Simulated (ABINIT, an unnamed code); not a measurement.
## A GW run on Ca3BiN (Pm-3m) in ABINIT, with inputs changed

Aim: change inputs of a GW run on Ca3BiN (Pm-3m) and see what moves.

Main program and level: ABINIT 10.8.3; LDA and many-body steps on it, plane waves.

This is a report of a sequence of runs, with most program output left out.

## 1. Set-up

The structure is cubic, space group Pm-3m (No. 221). The conventional cell has a = 4.888 Å, b = 4.888 Å, c = 4.888 Å, α = 90.00°, β = 90.00°, γ = 90.00°. Ca has 2 N at 2.44 Å nearest. Bi has 12 Ca at 3.46 Å nearest. N has 6 Ca at 2.44 Å nearest. Farther neighbours and most contacts between anions are not listed.

The cell and positions come from the Crystallography Open Database and are kept as given unless a step says otherwise. Spin-orbit coupling is left out unless a step names it.

## 2. Screening, 2×2×2 mesh, 102 bands, screening to 114.3 eV

This step: ABINIT 10.8.3; RPA screening on LDA, plane waves, norm-conserving pseudopotentials.

The RPA dielectric matrix is built and inverted for each q.

The input, run.abi:

```
acell 3*1.0 Angstrom
rprim 
  4.888400000000 0.000000000000 0.000000000000
  0.000000000000 4.888400000000 0.000000000000
  0.000000000000 0.000000000000 4.888400000000
ntypat 3
znucl 20 83 7
natom 5
typat 1 1 1 2 3
xred 
  0.000000000000 0.500000000000 0.500000000000
  0.500000000000 0.000000000000 0.500000000000
  0.500000000000 0.500000000000 0.000000000000
  0.000000000000 0.000000000000 0.000000000000
  0.500000000000 0.500000000000 0.500000000000
pp_dirpath "pseudos"
pseudos "Ca.upf, Bi.upf, N.upf"
ecut 36
ngkpt 2 2 2
nshiftk 1
shiftk 0 0 0
kptopt 1
chksymbreak 0
istwfk *1
occopt 1
irdwfk 1
optdriver 3
nband 102
ecuteps 4.2
inclvkb 2
awtr 1
symchi 1
indata_prefix "in"
outdata_prefix "out"
tmpdata_prefix "tmp"
```

On the command line:

```console
> OMP_NUM_THREADS=1 mpirun -n 4 abinit run.abi > log
```

The job ended after 22 s (4 MPI ranks of Arm Neoverse V1, shared host; peak memory 1.1 GiB; 86 s of CPU time).

This step gave:

- ε∞ with local fields, on this mesh, along the program's q direction: 309.9
- the same without local fields: 366.9
- plasma frequency: 24.29 eV
- plane waves in the screening matrix: 341

Local fields lower ε∞ by 16 %. The value itself is an artefact of the mesh, where one narrow direct gap carries too much weight.

## 3. Base

The self-energy is evaluated for the states that the input lists, and the levels follow from it, in one-shot runs by the linearised quasiparticle equation.

This step: G0W0 on LDA, plane waves, norm-conserving pseudopotentials.

run.abi, as its differences from that of step 2:

```diff
@@ -26,8 +26,15 @@
 irdwfk 1
-optdriver 3
+optdriver 4
 nband 102
+gwcalctyp 0
+ecutsigx 36
+symsigma 1
+nkptgw 1
+kptgw 
+  0.0000000000 0.0000000000 0.0000000000
+bdgw 
+  23 27
 ecuteps 4.2
-inclvkb 2
-awtr 1
-symchi 1
+irdscr 1
+ppmodel 1
 indata_prefix "in"
```

It took 6.8 s on 4 MPI ranks; peak memory 0.93 GiB; 27 s of CPU time.

Numbers from this step:

| Property | Result |
| --- | --- |
| G0W0 gap on the points computed | 1.169 eV |
| starting gap on the mesh | 0.3369 eV |
| k of the valence top | 0, 0, 0 |
| k of the conduction bottom | 0, 0, 0 |
| Z at the valence top | 0.776 |
| Z at the conduction bottom | 0.802 |
| least direct G0W0 gap on the computed points | 1.169 eV |

The gap on the mesh goes from 0.34 eV to 1.17 eV, a correction of +0.83 eV.

## 4. Contour deformation on a plasmon-pole file

run.abi, as its differences from that of step 3:

```diff
@@ -28,3 +28,3 @@
 nband 102
-gwcalctyp 0
+gwcalctyp 2
 ecutsigx 36
@@ -38,3 +38,2 @@
 irdscr 1
-ppmodel 1
 indata_prefix "in"
```

It took 3.7 s on 4 MPI ranks; peak memory 0.49 GiB.

The run stopped with an error after 3.7 s.

The fault put into this input: contour deformation on a plasmon-pole file.

## 5. The runs together

Times are wall times on 4 MPI ranks of Arm Neoverse V1, shared host, good to a factor of about two. A run's time includes the screening step that it read.

| run | mesh | bands | screening cutoff (eV) | DFT gap (eV) | gap on the mesh (eV) | direct (eV) | ε∞ used | time |
| --- | --- | --- | --- | --- | --- | --- | --- | --- |
| base | 2×2×2 | 102 | 114.3 | 0.337 | 1.169 | 1.169 | 309.89 | 28 s |

## 6. Results

* base: 1.169 eV
* known limits: not at the basis limit; exchange with frozen shells missing; screening runs away on this mesh; no spin-orbit coupling; coarse k mesh

In words: Bands and cutoff are finite, so the gap is not at the basis limit. The miss can reach some tenths of an eV and take either sign; the mesh is an error of its own. In the G0W0 run levels were corrected at 1 k point alone, so a gap called «on the mesh» is the least over those, and an edge elsewhere would be missed. The 2×2×2 mesh is coarse for this cell, which bears on the long-range parts of exchange and screening. Where an edge is built on 6p states of lead, bismuth or thallium, scalar-relativistic gaps usually stand too wide, by a few tenths to over one eV. The norm-conserving file of at least one element keeps a d shell over frozen s and p shells of the same row. Exchange with those shells is missing from the self-energy, an error of 0.3 to 0.9 eV in cases checked, whose sign depends on which edge lies on those atoms. On this mesh the RPA ε∞ passes 90, more than nearly any semiconductor shows; a coarse mesh does this where one point with a narrow direct gap carries much weight. The screening is then too strong, and the G0W0 gap should not be taken as the material's. The many-body steps are scalar-relativistic: spin-orbit coupling is not in them.

[Paths, hosts, dates, memory and timing lines, banners, echoed tables and standing remarks are left out of the program output.]

[Logs are printed without paths, hosts, clocks, repeated set-up lines and the standing remarks that a program may print on its own settings, such as how far it seeks lower states.]

[Runs of the session that timed out or met a known fault of the program may be left out.]

[Hosts, paths, dates, database ids (printed as entryN), source tags and the programs' standing remarks are cut or masked in the printed files.]

[G0W0 gaps are taken among the corrected bands and points alone; a level outside them can change the order at an edge.]

[Where the unnamed code stands beside ABINIT at settings called matched, ABINIT's density can come from a denser mesh and the files from another edition; pairs whose starting gaps differed by over 0.03 eV were left out, so agreement reads better than it is.]
